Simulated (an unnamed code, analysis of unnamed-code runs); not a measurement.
# Ga_Al (−1) in a 72-atom cell of AlN (P6_3mc), part 2 of 2

One charge state (−1) of a substitutional impurity in AlN (P6_3mc), run in a cell of 72 host atoms with 1 Al taken out and 1 Ga put in.

unnamed code; plane-wave PAW DFT, PBE; relaxation and single points of a defect supercell at fixed charge in a uniform background.

So far: The structure; Relaxation, PBE.

### 2. Relaxation, PBE (continued)

Level of this step: plane-wave PAW DFT, PBE; relaxation of all atoms of a defect supercell at fixed charge in a uniform background; PAW set soft_1 (unnamed code).

The steps of the relaxation:

```
step  energy less that of the first step (eV)  largest force component (eV/Å)
   1                                   0.0000                          2.3345
   2                                  -1.4492                          1.2623
   3                                  -2.0666                          0.0404
   4                                  -2.0666                          0.0403
   5                                  -2.0677                          0.0019
   6                                  -2.0677                          0.0019
```

The atoms that moved most (Å, from the sites as typed, ahead of the random displacement, the mean shift of all atoms taken out):

```
atom      dx      dy      dz  length
 N40   0.000   0.000   0.081   0.081
 N43   0.000   0.050  -0.022   0.054
 N11  -0.043  -0.025  -0.022   0.054
 N35   0.043  -0.025  -0.022   0.054
Al45   0.000   0.009   0.015   0.017
Al37   0.008  -0.004   0.015   0.017
Al13  -0.008  -0.004   0.015   0.017
 Al9  -0.004  -0.003  -0.016   0.017
```

The largest force component ends at 0.0019 eV/Å, within the tolerance of 0.01 eV/Å. The energy fell by 2.07 eV, counted from the randomly displaced start.

Neighbours of Ga34 at the end:

```
atom  distance (Å)
 N11         1.960
 N43         1.960
 N35         1.960
 N40         1.983
Al13         3.099
Al45         3.099
Al37         3.099
 N36         3.115
Al41         3.118
Al33         3.118
 Al9         3.118
Al10         3.136
Al66         3.136
 Al2         3.136
Al42         3.136
Al26         3.136
```

### 3. Single point on the relaxed structure

Defect states can disperse in a cell of this size, so the energy is taken again at a 2×2×2 shifted mesh, on the relaxed structure. This run also reports how far each state near the gap is spread, and the spin density at the nuclei.

The sampling is now a 2×2×2 shifted mesh.

Input file qm1_M1.point/input.yaml:

```yaml
crystal:
  checkpoint: "../qm1_M1.relax_smeared.run"
  host: checkpoint
total_charge: -1
basis:
  ecutwfc: 420
  xc_grid: 2
hamiltonian:
  xc: pbe
  pseudopotentials: { kind: paw, paw: { folder: soft_1 } }
kpoints:
  mp_grid: { grid: [2, 2, 2], shift: [0.5, 0.5, 0.5] }
magnetization:
  spin_polarized: true
  initial_magnetization: 1
  spin_locking: { lock_magnetization: hard }
scf:
  occupations: { method: fermi_dirac, width: 0.01 }
  max_iter: 80
output:
  forces: true
  eigenvalues: true
  charged_corrections:
    epsilon: [4.49, 4.49, 4.72]
    static_epsilon: [8.15, 8.15, 9.65]
    defect_position: [0.444444, 0.555556, 0.499618]
  eigenstates: { localisation: true }
  populations: true
  efg: {}
  band_densities: [{ bands: [v1, v1] }, { bands: [c1, c1] }]
  write_density: true
  write_potential: true
  volumetric_format: npy
  elf: true
checkpoint:
  read: "../qm1_M1.relax_smeared.run"
  write: "../qm1_M1.point.run"
  compress: false
  write_wavefunctions: false
  write_every: 100000
```

Launch:

```
$ dft run input.yaml --threads 4 --pin off --max-ram 7536MiB --backend cpu --events-out ev --progress --plain --runs-dir out
```

Numbers of over 12 decimals in the logs are rounded to 6 here.

Output:

```text
[...]
Warning: at least one further symmetry operation maps every atom of the structure, as the run holds it, onto an atom to within 1.24e-5 (fractional), and is not used: to satisfy it, and what else the atoms miss by up to 2.00e-5, twice [...]
crystal.checkpoint: the structure is that of <dir>, a `relax` run, at its step 6: its result, under pbe at a charge of -1 e; 72 atoms read, 0 with a starting moment; crystal.structure_sha256 for this input is
[...]
Crystal: 72 atoms, lattice volume = 766.132 Å³
Basis set: ecut = 420 eV, 14913 PW (Γ), exchange–correlation on 128×128×144 points (8 copies of the dense FFT grid, shifted against one another)
Bands: 222, of which v1, the nominal top of the filled ones, is band 150 counted from 1 (149 counted from 0)
Symmetry: 1 space group operations
[...]
k-points: 4 of 8 (time reversal used)
[...]
Starting moments: Σ|m| = 1 μB on 72 of 72 sites; this step starts from the density that it was given
[...]
SCF iter   8: F=-36505.100639 eV  HF=-36505.100639 eV  |F-HF|=8.74e-9  |Δ(HF+E_count)|=   1.50e-8  Δρ=7.14e-7 (↑7.04e-7 ↓7.14e-7)  dr2=1.57e-8  dr2_m=1.27e-10  M=1.000 μB ∫|m|=1.019 μB  ethr=3.34e-11  ⟨swp⟩=10.8  Hψ=9630  notcnv=0
SCF 1 converged in 8 iterations: F = -36505.100639 eV  dr2 = 1.57e-8
[...]
SCF converged after 8 iterations
Stability checked in part: among states of this total moment the steps that led to this state did not find it unstable. No probe was made; neither looks for a lower state of another moment (fixed_total_moment; see scf.lower_state_search)
Magnetization: 1.0000 μB (150.0000 up, 149.0000 down)
Absolute magnetization: 1.0148 μB (∫|ρ↑−ρ↓|, with the PAW one-centre terms)
[...]
Per-site moments (μB) at R_I (Å): [(0.00213395, 0.783401), (0.00210989, 0.779411), (0.00508152, 0.783896), [... 69 left out ...]
Free energy (F): -36505.100639 eV
[...]
Internal energy: -36505.097710 eV  (E = F + TS)
E sigma→0 (E₀):  -36505.099174 eV
Entropy (-TS):   -0.002929 eV (-0.041 meV/atom)
Fermi energy:    11.873691 (↑ 12.066735, ↓ 9.272421) eV
[...]
--- Forces (eV/Å), atoms counted from 1 ---
  atom   1  Al    -0.02047043     0.01776357     0.07021939
  atom   2  Al     0.01461559     0.00116136     0.07145121
  [... 8 atoms left out ...]
  atom  11  N     -0.03068382    -0.01798676    -0.05329906
  [... 21 atoms left out ...]
  atom  33  Al    -0.00148266     0.00128620     0.07418676
  atom  34  Ga    -0.00965665     0.00574330     0.03149279
  atom  35  N      0.00739381    -0.00409074    -0.05681051
  atom  36  N      0.00703020    -0.00415641    -0.06459879
  atom  37  Al    -0.01421210     0.00795007     0.07652119
  [... 2 atoms left out ...]
  atom  40  N      0.02895207    -0.01613187    -0.08639427
  atom  41  Al     0.00952128     0.02078754     0.07041967
  [... 1 atom left out ...]
  atom  43  N      0.00039975     0.03547634    -0.05327568
  [... 1 atom left out ...]
  atom  45  Al    -0.00989346     0.00259456     0.07997684
  [... 27 atoms left out ...]
  max |Σ_I F_I| component: 3.44e-5 eV/Å
--- PAW observables at the nuclei: V_zz in 10²¹ V/m², potentials from the cell's mean, atoms counted from 1 ---
  [... 20 lines on atoms farther from the defect left out ...]
  atom  11  N  V_zz =    +1.940579   η = 0.0553   by run symmetry: allowed
            electrostatic potential = -516.437533 V   contact ρ = 1415.290205 e/Å³   contact ρ_s (e/Å³): all electrons +0.557639, valence +0.555062
  [... 42 lines on atoms farther from the defect left out ...]
  atom  33  Al V_zz =    +0.504864   η = 0.0875   by run symmetry: allowed
[...]
atom  34  Ga V_zz =    +1.234148   η = 0.1722   by run symmetry: allowed
[...]
atom  35  N  V_zz =    +1.915469   η = 0.0382   by run symmetry: allowed
[...]
atom  36  N  V_zz =    -0.105156   η = 0.2456   by run symmetry: allowed
[...]
atom  37  Al V_zz =    +0.628474   η = 0.5934   by run symmetry: allowed
[...]
atom  40  N  V_zz =    +1.846362   η = 0.0204   by run symmetry: allowed
[...]
atom  41  Al V_zz =    +0.512403   η = 0.1926   by run symmetry: allowed
[...]
atom  43  N  V_zz =    +1.940392   η = 0.0551   by run symmetry: allowed
[...]
atom  45  Al V_zz =    +0.612698   η = 0.4146   by run symmetry: allowed
[...]
F Makov-Payne    = n/a  (the rows are of the electrons' constant alone; dft place-levels tells what screens the charge)
[...]
--- Band table (eV; the first three rows and the last of 8) ---
[...]
[... further k-points left out ...]
--- Löwdin populations: 72 sites ---
  site symbol       q [e]    m [muB]
     0     Al      1.9439     0.0170
     1     Al      1.9413     0.0173
  [... 8 atoms left out ...]
    10      N      5.9644     0.0141
  [... 21 atoms left out ...]
    32     Al      1.9398     0.0177
    33     Ga     12.2612     0.0351
    34      N      5.9635     0.0124
    35      N      6.0184     0.0069
    36     Al      1.9412     0.0183
  [... 2 atoms left out ...]
    39      N      5.9686     0.0166
    40     Al      1.9404     0.0182
  [... 1 atom left out ...]
    42      N      5.9644     0.0141
  [... 1 atom left out ...]
    44     Al      1.9409     0.0180
  [... 27 atoms left out ...]
  spilling = 0.007480 (of n_electrons = 299.000000)
--- Band densities, each state counted as filled ---
  window                                       electrons  max residual (eV)  cut levels
  bands: [v1, v1]                    1.000000 + 1.000000             1.2e-4           0
  bands: [c1, c1]                    1.000000 + 1.000000             1.5e-4           0
```

Run time: 2 min. Hardware: 4 threads of Arm Neoverse V1, shared host; peak memory 3.6 GiB; 7.4 min of CPU time.

Under PBE at a 2×2×2 shifted mesh the largest force component on this structure is 0.09 eV/Å.

From eigenstates.tsv, first k-point; energies on the run's zero. The participation number counts the atoms that a state is spread over, of 72; bands count from 0.

```
spin  band  energy (eV)  occupation  participation  largest share on  share
down   143        6.475        1.00           41.6               N35   0.05
down   144        6.490        1.00           42.0               N43   0.05
down   145        6.670        1.00           44.8               N59   0.04
down   146        6.695        1.00           39.3               N35   0.05
down   147        6.716        1.00           35.8                N4   0.05
down   148        6.837        1.00           42.3               N40   0.05
down   149       12.166        0.00           54.4              Ga34   0.06
down   150       12.245        0.00           68.3               Al5   0.02
down   151       12.271        0.00           65.5               N31   0.02
down   152       12.571        0.00           67.5              Al22   0.02
down   153       12.599        0.00           66.9              Al57   0.03
  up   143        6.464        1.00           41.9               N35   0.05
  up   144        6.479        1.00           42.3               N43   0.05
  up   145        6.658        1.00           45.2               N59   0.04
  up   146        6.684        1.00           39.3               N35   0.05
  up   147        6.706        1.00           35.8                N4   0.05
  up   148        6.826        1.00           42.7               N40   0.05
  up   149       12.090        0.09           54.6              Ga34   0.06
  up   150       12.174        0.00           68.6               Al5   0.02
  up   151       12.207        0.00           65.7               N31   0.02
  up   152       12.486        0.00           68.3               Al6   0.02
  up   153       12.521        0.00           66.9              Al57   0.02
```

Löwdin populations of the atoms near the centre, and their excess over far atoms of the same element, which can also hold differences between inequivalent host sites (the log counts sites from 0):

```
atom  distance from the centre (Å)  electrons  excess
Ga34                          0.01     12.261       -
 N35                          1.95      5.964  -0.057
 N43                          1.95      5.964  -0.056
 N11                          1.96      5.964  -0.056
 N40                          2.00      5.969  -0.052
 N36                          3.10      6.018  -0.002
Al33                          3.10      1.940  -0.004
Al41                          3.11      1.940  -0.004
```

The atoms' spheres hold 0.28 of the 1 μB, none over 0.02 μB.

Isotropic hyperfine couplings from the contact spin densities (Fermi contact term with core polarisation, no dipolar part), the largest:

```
atom  isotope  distance from the centre (Å)  contact spin density (e/Å³)  A (MHz)
Ga34     69Ga                          0.01                         2.41    384.9
 N40      14N                          2.00                        0.638     30.5
 N43      14N                          1.95                        0.558     26.7
 N11      14N                          1.96                        0.558     26.7
 Al2     27Al                          3.14                        0.151     26.0
Al66     27Al                          3.13                        0.151     26.0
Al58     27Al                          3.13                        0.148     25.6
Al26     27Al                          3.13                        0.148     25.6
Al10     27Al                          3.14                        0.147     25.3
Al42     27Al                          3.14                        0.147     25.3
```

Spin density in the ac plane at fractional y = 0.556, through the centre, with atoms of Al and N and Ga within 0.45 Å of it.

Ten even steps from '_' (-1.74 × 1e-2 e/Å³) to '@' (2.75 × 1e-2 e/Å³), each cell a mean:
```
====--------------====--------------====------------
--========--------==========--------========--------
============----==============------==========------
====================================================
====----==============================------========
==--====--==========--------========--====----======
--==++++==----==----====++==----==--====++++==--====
--==++++==--------==**@@@@++--------====++++==------
----======--======--==++++==--======--======--======
====------============================------========
======--==========++++==================--==========
====----==============__..==============----========
====--------------====::--====------====------------
--========--------====++====--------========--------
==========--------============------==========------
====================================================
====------============----============------========
========----========--====--================--======
--==++++==----------==++++==----==--====++++==------
--==++++==----------==++++==--------====++++==------
----======--======--========--====----======--======
====------==========------============------========
====----==============----==============--==========
====------============----==============----========
```
Columns run along a (9.4 Å), rows up along c (10.0 Å). Atoms in or near the plane, at fractional coordinates: Al at (0.11, 0.50), N at (0.11, 0.19), Al at (0.11, 0.00), N at (0.11, 0.69), Ga at (0.44, 0.50), N at (0.44, 0.19), Al at (0.44, 0.00), N at (0.44, 0.70), Al at (0.78, 0.50), N at (0.78, 0.19), Al at (0.78, 0.00), N at (0.78, 0.69).

ELF of down spins in the ac plane at fractional y = 0.556, through the centre, with atoms of Al and N and Ga within 0.45 Å of it. It is the smooth field of the valence electrons, not physical close to the nuclei.

Ten even steps from '0' (0.03) to '9' (0.85), each cell a mean:
```
83001788871003888850005888
74003678762004788751015788
42101466531012466531013566
11000133211111133210001233
23444211134554211234443211
78888731489889721588888512
99659952698359942797489723
89428951598359832796169623
69999730268998511589998411
37998410124443200259985200
22232121111011111112321222
51010465320001245520102666
83001787521001368850005888
74003787632112477751015788
42002466521111356531013566
10000133210000133210001233
23443211124443211134443111
78888731479888721588898512
99659952699569932798489723
89438952598249832796269623
69999731379999611489998411
37998410148997300259995200
12222122212222222212321222
51010466640101566620102666
```
Columns run along a (9.4 Å), rows up along c (10.0 Å). Atoms in or near the plane, at fractional coordinates: Al at (0.11, 0.50), N at (0.11, 0.19), Al at (0.11, 0.00), N at (0.11, 0.69), Ga at (0.44, 0.50), N at (0.44, 0.19), Al at (0.44, 0.00), N at (0.44, 0.70), Al at (0.78, 0.50), N at (0.78, 0.19), Al at (0.78, 0.00), N at (0.78, 0.69).

Electrostatic potential energy in the ac plane at fractional y = 0.556, through the centre, with atoms of Al and N and Ga within 0.45 Å of it. With pseudopotentials it is smooth inside the atoms' cores, unlike the true potential.

Ten even steps from '_' (-35 eV) to '@' (14 eV), each cell a mean:
```
##**%%%%****%%%%%%****%%%%**##%%%%##**##@@##**%%%%%%
%%**++++**%%%%%%%%##**++++**%%%%%%%%##**++++##%%%%%%
@@%%%%##%%%%@@@@@@%%%%##%%%%@@@@@@@@%%%%##%%%%@@@@@@
%%@@@@@@@@%%%%%%%%@@@@@@@@@@%%%%%%%%@@@@@@@@@@%%%%%%
%%%%@@@@@@%%####%%%%@@@@@@%%%%####%%%%@@@@@@%%%%####
%%%%****%%%%##**##%%##++++##%%****##%%##**##%%##****
%%++..__--%%########::____++%%######**::__::########
%%==____::%%%%%%%%%%::____++%%%%%%%%**..__..**%%%%%%
@@##==--**%%@@@@@@%%##==++%%@@@@@@@@%%++--++%%@@@@@@
%%####**##%%@@@@@@%%########%%@@@@%%%%##**##%%%%@@@@
##******++##%%@@%%##%%@@@@####%%@@%%****##****%%@@%%
****@@@@##**%%%%%%##@@@@@@%%##%%%%##++%%@@%%++##%%%%
##**%%%%****%%%%%%##@@@@@@%%##%%%%%%**##@@##**%%%%%%
%%**++++**%%%%@@%%%%########%%%%@@%%##**++**##%%%%%%
@@%%%%##%%%%@@@@@@%%%%%%%%%%@@@@@@@@%%%%##%%%%@@@@@@
%%@@@@@@@@@@%%%%%%@@@@@@@@@@@@%%%%%%@@@@@@@@@@%%%%%%
%%%%@@@@@@%%####%%%%@@@@@@%%%%####%%%%@@@@@@%%%%####
%%%%****%%%%##**##%%%%**##%%%%****##%%##**##%%##****
%%++..__--%%##**####--__..++%%########::__::########
%%==____::%%%%%%%%%%::____==%%%%%%%%**..__..**%%%%%%
@@##==--**%%@@%%@@%%**--==##@@@@@@@@%%++--++%%@@@@@@
%%##****##%%@@@@@@%%##****%%%%@@@@%%%%##**##%%%%@@@@
##******++##%%@@%%##++******##%%@@%%**********%%@@%%
****@@@@##**%%%%%%**##@@@@**##%%%%##++%%@@%%++##%%%%
```
Columns run along a (9.4 Å; values clipped at the 3rd and 97th percentile), rows up along c (10.0 Å). Atoms in or near the plane, at fractional coordinates: Al at (0.11, 0.50), N at (0.11, 0.19), Al at (0.11, 0.00), N at (0.11, 0.69), Ga at (0.44, 0.50), N at (0.44, 0.19), Al at (0.44, 0.00), N at (0.44, 0.70), Al at (0.78, 0.50), N at (0.78, 0.19), Al at (0.78, 0.00), N at (0.78, 0.69).

From the caveats of place-levels on the PBE run of this state at a 2×2×2 shifted mesh, each cut to its opening words:

- charge −1 (1 μB): it parts from the run at its places by a charge that spreads by about 3.3 Å along one vector (1.4 Å or more is wide), by its potential at epsilon [4.49, 4.49, [...]
- charge −1 (1 μB): its moments are held at its close (magnetization.spin_locking), by a field of 0.193 eV a Bohr magneton, and its energy and levels are of the state that this [...]

### 4. Results

```
charge                                                                 : −1
total moment                                                           : 1.00 μB, locked in the input
energy gained in the first finished relaxation of this state as set up : 2.07 eV, from the randomly displaced start
largest displacement from the ideal sites                              : 0.08 Å
neighbours of Ga34                                                     : N 1.96, N 1.96, N 1.96, N 1.98, Al 3.10, Al 3.10, Al 3.10, N 3.11, Al 3.12, Al 3.12, Al 3.12, Al 3.14, Al 3.14, Al 3.14 Å
move of Ga34 off its site                                              : 0.01 Å
states at the filling edge                                             : filled in part
```

In words: At charge −1 the cell relaxes by 2.07 eV from its start (a figure that depends in part on that start) in its first finished relaxation; after the last one (PBE) atoms stand up to 0.08 Å from the ideal sites. place-levels (PBE) holds charge −1 at 1 μB. The energy fell by 2.068 eV from the randomly displaced start; against the sites as typed, N40 ends farthest off, by 0.08 Å, once the mean shift is taken out. Against a neutral run at the same places, place-levels reads the difference in charge as wide (3.33 Å where it is widest against the cell, wide from 1.41 Å); the carrier so read can be that of either run. Under PBE at a 2×2×2 shifted mesh, some levels at the filling edge are filled in part, under a smearing of 0.01 eV. Under PBE the spin or a carrier reads as spread out; as far as it is, those hyperfine couplings shrink as the cell grows and aren't those of a centre alone. Keep in mind: PBE makes the gap too small and tends to spread out bound carriers.

[Logs are printed without paths, hosts, clocks, repeated set-up lines and the standing remarks that a program may print on its own settings, such as how far it seeks lower states.]

[Hosts, paths, dates, database ids (printed as entryN), source tags and the programs' standing remarks are cut or masked in the printed files.]

[A defect's name tells the site on which it was built; relaxed atoms can leave that site.]

[For some hosts the program warned that the k-mesh of the response run may be too coarse for force constants and the static dielectric constant; such warnings are not shown here.]
